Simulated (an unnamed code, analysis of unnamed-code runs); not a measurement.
# A hop of F in Ba2ZnF6 (I4/mmm), charge +1, part 2 of 4

Aim: the barrier of one jump in Ba2ZnF6 (I4/mmm) at charge +1: V_F hop (2.8 Å). The model is a cell of 36 host atoms with 1 F taken out; F is the atom that moves.

unnamed code; plane-wave PAW DFT, LDA; nudged elastic band between two relaxed defect structures at fixed charge in a uniform background.

So far: Set-up; Relaxation of the start point, charge +1.

## Step 3: Relaxation of the end point, charge +1

Level of this step: plane-wave PAW DFT, LDA; relaxation of all atoms of a defect supercell at fixed charge in a uniform background (unnamed code).

The end point is relaxed in the same cell and settings, so that the two energies compare.

File qp1.end/input.yaml:

```yaml
crystal:
  lattice:
    - [0.0, -8.07388578, 0.0]
    - [8.07388578, 0.0, 0.0]
    - [-2.01847145, 2.01847145, 7.75712518]
  atoms:
    - { symbol: Ba, position: [0.42505015, 0.42505015, 0.7002006] }
    - { symbol: Ba, position: [0.07494985, 0.07494985, 0.2997994] }
[... 14 atom lines left out ...]
    - { symbol: F, position: [0.375, 0.625, 0.5] }
    - { symbol: F, position: [0.0, 0.75, 0.0] }
    - { symbol: Ba, position: [0.92505015, 0.42505015, 0.7002006] }
[... 3 atom lines left out ...]
    - { symbol: F, position: [0.68830179, 0.18830179, 0.75320716] }
[... 1 atom line left out ...]
    - { symbol: F, position: [0.689682, 0.689682, 0.758728] }
[... 3 atom lines left out ...]
    - { symbol: Ba, position: [0.57494985, 0.57494985, 0.2997994] }
    - { symbol: Zn, position: [0.75, 0.75, 0.0] }
[... 1 atom line left out ...]
    - { symbol: F, position: [0.75, 0.5, 0.0] }
    - { symbol: F, position: [0.625, 0.875, 0.5] }
    - { symbol: F, position: [0.875, 0.625, 0.5] }
    - { symbol: F, position: [0.5, 0.75, 0.0] }
total_charge: 1
basis:
  ecutwfc: 420
  xc_grid: 2
hamiltonian:
  xc: lda
kpoints:
  mp_grid: { grid: [1, 1, 1] }
scf:
  occupations: { method: fixed }
  max_iter: 60
output:
  forces: true
relax:
  f_tol: 0.02
  max_steps: 70
  random_displacement: { amplitude: 0.03, seed: 7251 }
```

On the command line:

```
$ dft run input.yaml --threads 4 --pin off --max-ram 7536MiB --backend cpu --events-out ev --progress --plain --runs-dir out
```

Numbers of over 12 decimals in the logs are rounded to 6 here.

What it wrote:

```text
[...]
Crystal: 35 atoms, lattice volume = 505.669 Å³
Basis set: ecut = 420 eV, 9911 PW (Γ), exchange–correlation on 108×108×120 points (8 copies of the dense FFT grid, shifted against one another)
Bands: 179, of which v1, the nominal top of the filled ones, is band 144 counted from 1 (143 counted from 0)
Symmetry: 1 space group operations
k-points: 1
[...]
SCF iter   1: F=—  HF=-77540.906968 eV  |F-HF|=—  |Δ(HF+E_count)|=         —  Δρ=1.05e-2  dr2=5.99e-1  ethr=1.77e-3  ⟨swp⟩=4.0  Hψ=602  notcnv=0  defer=33
[...]
SCF iter   8: F=-77540.722812 eV  HF=-77540.722813 eV  |F-HF|=9.08e-7  |Δ(HF+E_count)|=   3.71e-6  Δρ=2.45e-5  dr2=2.06e-6  ethr=3.47e-9  ⟨swp⟩=3.0  Hψ=607  notcnv=0
SCF 1 converged in 8 iterations: F = -77540.722812 eV  dr2 = 2.06e-6
[...]
- { symbol: F, position: [0.123696, 0.374623, 0.499248] }
    - { symbol: F, position: [0.384550, 0.133533, 0.501688] }
    - { symbol: F, position: [0.005480, 0.217685, 0.024007] }
    - { symbol: Ba, position: [0.421892, 0.923117, 0.694430] }
    - { symbol: Ba, position: [0.078736, 0.575382, 0.305176] }
    - { symbol: Zn, position: [0.246515, 0.753260, -0.000271] }
    - { symbol: F, position: [0.305821, 0.812330, 0.245559] }
    - { symbol: F, position: [0.193751, 0.685180, 0.754020] }
[...]
- { symbol: Ba, position: [0.937625, 0.429786, 0.713653] }
    - { symbol: Ba, position: [0.570667, 0.057697, 0.285873] }
    - { symbol: Zn, position: [0.748991, 0.251842, 0.000521] }
[...]
- { symbol: Ba, position: [0.920292, 0.927922, 0.698227] }
    - { symbol: Ba, position: [0.574609, 0.577778, 0.284931] }
    - { symbol: Zn, position: [0.752111, 0.747836, -0.004660] }
[...]
- { symbol: F, position: [0.800684, 0.507792, 0.030364] }
    - { symbol: F, position: [0.624746, 0.872568, 0.499076] }
    - { symbol: F, position: [0.865008, 0.615904, 0.498667] }
    - { symbol: F, position: [0.502203, 0.715696, 0.008771] }
[key lines of the parts left out:]
SCF converged after 8 iterations
Free energy (F): -77541.693130 eV
Fermi energy:    5.949678 eV
```

It took 21 s on 4 threads of Arm Neoverse V1, shared host; peak memory 0.58 GiB; 75 s of CPU time.

Relaxation path:

```
step  energy less that of the first step (eV)  largest force component (eV/Å)
   1                                   0.0000                          1.0994
   2                                  -0.5810                          0.5381
   3                                  -0.8349                          0.4073
   4                                  -0.8851                          0.3072
   5                                  -0.9359                          0.0271
   6                                  -0.9359                          0.0271
   7                                  -0.9610                          0.0313
   8                                  -0.9566                          0.0867
   9                                  -0.9680                          0.0642
  10                                  -0.9558                          0.1938
  11                                  -0.9703                          0.0026
```

Relaxation steps 8, 10 were tried and not accepted.

The atoms that moved most (Å, from the sites as typed, ahead of the random displacement, the mean shift of all atoms taken out):

```csv
atom,dx,dy,dz,length
F32,0.000,-0.350,0.236,0.422
F27,0.364,0.004,-0.130,0.387
F18,0.372,0.001,-0.085,0.382
F24,0.002,0.286,-0.250,0.380
F6,-0.001,-0.367,-0.023,0.368
F9,-0.311,0.002,0.187,0.363
F15,0.002,0.321,0.013,0.322
F25,-0.312,0.017,-0.052,0.317
```

Neighbours of F25 at the end:

```
atom  distance (Å)
Zn30         1.912
 Ba1         2.721
Ba19         2.725
 F17         2.745
 F32         2.777
 F34         2.785
 F35         2.822
 F18         2.826
 F24         2.883
```

Read from the output:

```yaml
free_energy: -77541.6931 eV
largest_move_from_the_ideal_geometry_of_this_structure_a_common_shift_of_the_far_atoms_taken_out: 0.4261 Å
```

The relaxation gained 0.970 eV and ended with a largest force component of 0.0026 eV/Å. The end lies 0.410 eV below the start.

(Part 2 of 4 ends here.)

[Logs are printed without paths, hosts, clocks, repeated set-up lines and the standing remarks that a program may print on its own settings, such as how far it seeks lower states.]

[Hosts, paths, dates, database ids (printed as entryN), source tags and the programs' standing remarks are cut or masked in the printed files.]
